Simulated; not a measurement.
# AlH3 (R-3c): S_H, q = 0, part 3 of 3

How does the lattice of AlH3 (R-3c) respond to S_H at charge 0, and which states lie at the filling edge? The model is a cell of 64 host atoms with 1 H taken out and 1 S put in.

Plane-wave PAW DFT, LDA; relaxation and single points of a defect supercell.

So far. Step 3 (Levels and charges at this geometry): Under LDA at the first k-point of a 2×2×2 shifted mesh, the highest filled state is spin up, spread over 6 of 64 atoms, and the lowest empty one, 0.48 eV above it, is spin down, spread over 5 of 64 atoms.

### 4. A variation

Level of this step: plane-wave PAW DFT, LDA; relaxation of a defect supercell at fixed charge, one choice changed.

The first relaxation is repeated from another random start, with a change in its input.

Input file q0_M1.try0/input.yaml:

```yaml
crystal:
  lattice:
    - [4.29437445, 2.47935828, 7.79164247]
    - [-4.29437445, 2.47935828, 7.79164247]
    - [0.0, -4.95871645, 7.7916425]
  atoms:
    - { symbol: Al, position: [0.25, 0.25, 0.25] }
    - { symbol: Al, position: [0.0, 0.0, 0.0] }
[... 10 atom lines left out ...]
    - { symbol: H, position: [0.45360754, 0.29639246, 0.625] }
    - { symbol: H, position: [0.125, 0.45360754, 0.79639246] }
[... 8 atom lines left out ...]
    - { symbol: H, position: [0.29639246, 0.625, 0.45360754] }
[... 1 atom line left out ...]
    - { symbol: Al, position: [0.25, 0.75, 0.75] }
[... 1 atom line left out ...]
    - { symbol: H, position: [0.20360754, 0.875, 0.54639246] }
    - { symbol: S, position: [0.375, 0.54639246, 0.70360754] }
    - { symbol: H, position: [0.45360754, 0.79639246, 0.625] }
[... 1 atom line left out ...]
    - { symbol: H, position: [0.29639246, 0.625, 0.95360754] }
    - { symbol: H, position: [0.04639246, 0.70360754, 0.875] }
[... 13 atom lines left out ...]
    - { symbol: H, position: [0.625, 0.45360754, 0.79639246] }
[... 9 atom lines left out ...]
    - { symbol: H, position: [0.54639246, 0.70360754, 0.375] }
[... 1 atom line left out ...]
    - { symbol: Al, position: [0.5, 0.5, 0.5] }
[... 5 atom lines left out ...]
    - { symbol: H, position: [0.54639246, 0.70360754, 0.875] }
  host:
    repeats: [2, 2, 2]
    atoms:
      - { symbol: Al, position: [0.5, 0.5, 0.5] }
      - { symbol: Al, position: [0.0, 0.0, 0.0] }
      # ... 6 more atoms of the perfect host
basis:
  ecutwfc: 420
  xc_grid: 2
hamiltonian:
  xc: lda
kpoints:
  mp_grid: { grid: [1, 1, 1], shift: [0.25, 0.25, 0.25] }
magnetization:
  spin_polarized: true
  initial_magnetization: 3
  spin_locking: { lock_magnetization: hard }
scf:
  occupations: { method: fixed }
  max_iter: 100
output:
  forces: true
  charged_corrections:
    epsilon: [5.15, 5.15, 5.35]
    static_epsilon: [11.67, 11.67, 14.54]
    defect_position: [0.375, 0.55869, 0.69131]
relax:
  f_tol: 0.02
  max_steps: 40
  random_displacement: { amplitude: 0.03, seed: 10088 }
```

Run with:

```
$ dft run input.yaml --threads 2 --pin off --max-ram 3768MiB --backend cpu --events-out ev --progress --plain --runs-dir out
```

Numbers of over 12 decimals in the logs are rounded to 6 here.

Output:

```text
[...]
Crystal: 64 atoms, lattice volume = 497.759 Å³
Basis set: ecut = 420 eV, 9777 PW (Γ), exchange–correlation on 128×128×128 points (8 copies of the dense FFT grid, shifted against one another)
Bands: 116, of which v1, the nominal top of the filled ones, is band 51 counted from 1 (50 counted from 0)
Symmetry: 1 space group operations
k-points: 1
[...]
Starting moments: Σ|m| = 3 μB on 64 of 64 sites
[...]
SCF iter   1: F=—  HF=-9811.177630 eV  |F-HF|=—  |Δ(HF+E_count)|=         —  Δρ=4.66e-2 (↑4.20e-2 ↓4.66e-2)  dr2=3.26e1  dr2_m=2.70e-1  M=3.000 μB ∫|m|=3.002 μB  β_m=0.30  ethr=3.10e-3  ⟨swp⟩=4.0  Hψ=800  notcnv=0  defer=112
[...]
SCF iter   8: F=-9800.035010 eV  HF=-9800.035011 eV  |F-HF|=1.09e-6  |Δ(HF+E_count)|=   9.48e-7  Δρ=7.30e-6 (↑6.47e-6 ↓7.30e-6)  dr2=1.80e-6  dr2_m=2.56e-8  M=3.000 μB ∫|m|=3.007 μB  ethr=9.90e-9  ⟨swp⟩=3.5  Hψ=444  notcnv=0
SCF 1 converged in 8 iterations: F = -9800.035010 eV  dr2 = 1.80e-6
[...]
relax step   1: F+E_penalty+E_count = -9800.03500951 eV  Δ(F+E_penalty+E_count) = +0.000e0 eV  max|allowed force component| = 1.492e1 eV/Å  Δτ_max = 0.0000 Å  (8 SCF iters, dr2 threshold 1.00e-5 eV, accepted)
[...]
relax step   2: F+E_penalty+E_count = -9805.14872015 eV  Δ(F+E_penalty+E_count) = -5.114e0 eV  max|allowed force component| = 3.639e0 eV/Å  Δτ_max = 0.1999 Å  (6 SCF iters, dr2 threshold 1.00e-4 eV, accepted)
[...]
relax step   5: F+E_penalty+E_count = -9806.43213892 eV  Δ(F+E_penalty+E_count) = -4.927e-2 eV  max|allowed force component| = 1.003e-1 eV/Å  Δτ_max = 0.1030 Å  (6 SCF iters, dr2 threshold 1.36e-5 eV, accepted)
[...]
relax step  10: F+E_penalty+E_count = -9806.44170905 eV  Δ(F+E_penalty+E_count) = -4.049e-4 eV  max|allowed force component| = 1.921e-2 eV/Å  Δτ_max = 0.0161 Å  (7 SCF iters, accepted)
[...]
relax step  15: F+E_penalty+E_count = -9806.44977165 eV  Δ(F+E_penalty+E_count) = -2.128e-3 eV  max|allowed force component| = 3.613e-2 eV/Å  Δτ_max = 0.0361 Å  (6 SCF iters, dr2 threshold 3.56e-6 eV, accepted)
[...]
relax step  17: F+E_penalty+E_count = -9806.45045118 eV  Δ(F+E_penalty+E_count) = -4.368e-4 eV  max|allowed force component| = 1.028e-2 eV/Å  Δτ_max = 0.0172 Å  (7 SCF iters, accepted)
NSCF: frozen V_eff on 1 k-points
[...]
SCF converged after 7 iterations
[...]
Magnetization: 3.0000 μB (52.0000 up, 49.0000 down)
Absolute magnetization: 3.0111 μB (∫|ρ↑−ρ↓|, with the PAW one-centre terms)
[...]
Per-site moments (μB) at R_I (Å): [(0.015717, 0.702183), (0.013968, 0.691094), (0.031062, 0.710337), [... 61 left out ...]
Free energy (F): -9806.450451 eV
[...]
Internal energy: -9806.450451 eV  (E = F + TS)
E sigma→0 (E₀):  -9806.450451 eV
Fermi energy:    4.001411 (↑ 5.039471, ↓ 2.127043) eV
[...]
--- Forces (eV/Å), atoms counted from 1 ---
  atom   1  Al     0.00109567     0.00066498     0.00136109
  atom   2  Al    -0.00461533     0.00119651    -0.00252666
  [... 10 atoms left out ...]
  atom  13  H     -0.00078180     0.00218490    -0.00006890
  [... 9 atoms left out ...]
  atom  23  H     -0.00185781     0.00098016    -0.00075044
  [... 1 atom left out ...]
  atom  25  Al     0.00173191    -0.00935639    -0.00563586
  [... 1 atom left out ...]
  atom  27  H     -0.00378877     0.00259312    -0.00459161
  atom  28  S     -0.00306356     0.00582088    -0.00241453
  atom  29  H      0.00171885     0.00566561     0.00238399
  [... 1 atom left out ...]
  atom  31  H     -0.01028408    -0.00150189     0.00770040
  atom  32  H      0.00213996     0.00254243     0.00063384
  [... 23 atoms left out ...]
  atom  56  H     -0.00036694     0.00096215     0.00096341
  [... 1 atom left out ...]
  atom  58  Al     0.00415729    -0.00191898    -0.00068101
  [... 6 atoms left out ...]
  max |Σ_I F_I| component: 7.43e-6 eV/Å
--- Band table (eV) ---
[...]
--- Relaxed structure (17 steps of the walk, 16 accepted, 0 SCFs on fresh bases) ---
  F+E_penalty+E_count = -9806.45045118 eV   max|allowed force component| = 1.028e-2 eV/Å
  atoms:
    - { symbol: Al, position: [0.242357, 0.251208, 0.256616] }
    - { symbol: Al, position: [-0.008575, 0.011997, 0.005608] }
    [... 10 atoms left out ...]
    - { symbol: H, position: [0.469816, 0.282260, 0.596582] }
    [... 9 atoms left out ...]
    - { symbol: H, position: [0.307714, 0.621582, 0.451068] }
    [... 1 atom left out ...]
    - { symbol: Al, position: [0.221547, 0.775222, 0.774937] }
    [... 1 atom left out ...]
    - { symbol: H, position: [0.195560, 0.866239, 0.564394] }
    - { symbol: S, position: [0.406006, 0.481180, 0.762732] }
    - { symbol: H, position: [0.440034, 0.801234, 0.631981] }
    [... 1 atom left out ...]
    - { symbol: H, position: [0.273647, 0.662851, 0.976581] }
    - { symbol: H, position: [0.028970, 0.711413, 0.890898] }
    [... 23 atoms left out ...]
    - { symbol: H, position: [0.556760, 0.689788, 0.376586] }
    [... 1 atom left out ...]
    - { symbol: Al, position: [0.529789, 0.481081, 0.471726] }
    [... 6 atoms left out ...]
```

Run time: 2 min. Hardware: 2 threads of Arm Neoverse V2, shared host; peak memory 0.84 GiB; 4 min of CPU time.

The change under test: higher spin. Keys that steer the run, such as step limits, occupations and the start, can differ too, as the input shows.

Relaxation path:

```csv
step,energy less that of the first step (eV),largest force component (eV/Å)
1,0.0000,14.9189
2,-5.1137,3.6387
3,-6.2331,0.7231
4,-6.3479,0.4659
5,-6.3971,0.1003
6,-6.4043,0.0591
7,-6.4058,0.0194
8,-6.4061,0.0120
9,-6.4063,0.0097
10,-6.4067,0.0192
11,-6.4080,0.0537
12,-6.4071,0.1070
13,-6.4106,0.0520
14,-6.4126,0.0616
15,-6.4148,0.0361
16,-6.4150,0.0277
17,-6.4154,0.0103
```

Relaxation step 12 was tried and not accepted.

The atoms that moved most (Å, from the sites as typed, ahead of the random displacement, the mean shift of all atoms taken out):

```csv
atom,dx,dy,dz,length
S28,0.411,-0.377,0.193,0.590
H31,-0.263,-0.075,0.296,0.403
H43,0.272,0.206,-0.134,0.366
Al25,-0.233,-0.130,0.168,0.316
Al58,0.207,0.168,-0.137,0.299
H13,0.128,0.147,-0.206,0.284
H38,0.003,0.191,-0.138,0.236
H30,-0.218,0.048,0.075,0.235
```

With the change (higher spin) the relaxation ends 2.439 eV above the first.

From the caveats of place-levels on the LDA run of this state at a 2×2×2 shifted mesh, each cut to its opening words:

- charge 0 (1 μB): its alignment with the host at atomic sites is doubtful: the cell is too small to show whether the defect's potential has decayed: take a larger one
- charge 0 (1 μB): its alignment with the host at atomic sites is doubtful: the bonds of the host's hydrogens, which are not read, differ in the charged cell from the host's by [...]
- charge 0 (1 μB): its sublattices stand up to 0.0386 Å off the host's, which by the two runs' forces adds about +0.02 eV to its energy against the host's, and moves the band [...]
- charge 0 (1 μB): it set out from the moments of a save, which an earlier run chose

The relaxation ends 100 meV an atom lower than the displaced start, with a largest force component of 0.010 eV/Å.

### 5. What came out

```json
{"charge": "0", "total moment": "1.00 μB, locked in the input", "energy gained in the first finished relaxation of this state as set up": "6.42 eV, from the randomly displaced start", "largest displacement from the ideal sites": "0.48 Å", "neighbours of S28": "Al 2.20, Al 2.20, H 2.30, H 2.31, H 2.34, H 2.34 Å", "move of S28 off its site": "0.48 Å", "highest filled state at the first k-point": "spin up, spread over 6 of 64 atoms", "lowest empty state at the first k-point": "0.48 eV above it, spin down, spread over 5 of 64 atoms", "largest moment in an atom's sphere": "0.33 μB on S28"}
```

What this shows: At charge 0 the cell relaxes by 6.42 eV from its start (a figure that depends in part on that start) in its first finished relaxation; after the last one (LDA) atoms stand up to 0.48 Å from the ideal sites; at the first k-point the highest filled state is spread over 6 of 64 atoms and the lowest empty one lies 0.48 eV above it. place-levels (LDA) holds charge 0 at 1 μB, and puts (+1/0) at 2.91 eV (no change of the lowest state) and (0/−1) at 1.21 eV (no change of the lowest state) above the valence top, with a gap of 2.32 eV. The energy fell by 6.421 eV from the randomly displaced start; against the sites as typed, S28 ends farthest off, by 0.48 Å, once the mean shift is taken out. With the change (higher spin) the relaxation ends 2.439 eV above the first. Limits: the images are only 8.6 Å apart; LDA makes the gap too small and tends to spread out bound carriers; force components of up to 0.15 eV/Å remain in a run at the final settings.

[Logs are printed without paths, hosts, clocks, repeated set-up lines and the standing remarks that a program may print on its own settings, such as how far it seeks lower states.]

[Hosts, paths, dates, database ids (printed as entryN), source tags and the programs' standing remarks are cut or masked in the printed files.]

[A defect's name tells the site on which it was built; relaxed atoms can leave that site.]

[For some hosts the program warned that the k-mesh of the response run may be too coarse for force constants and the static dielectric constant; such warnings are not shown here.]
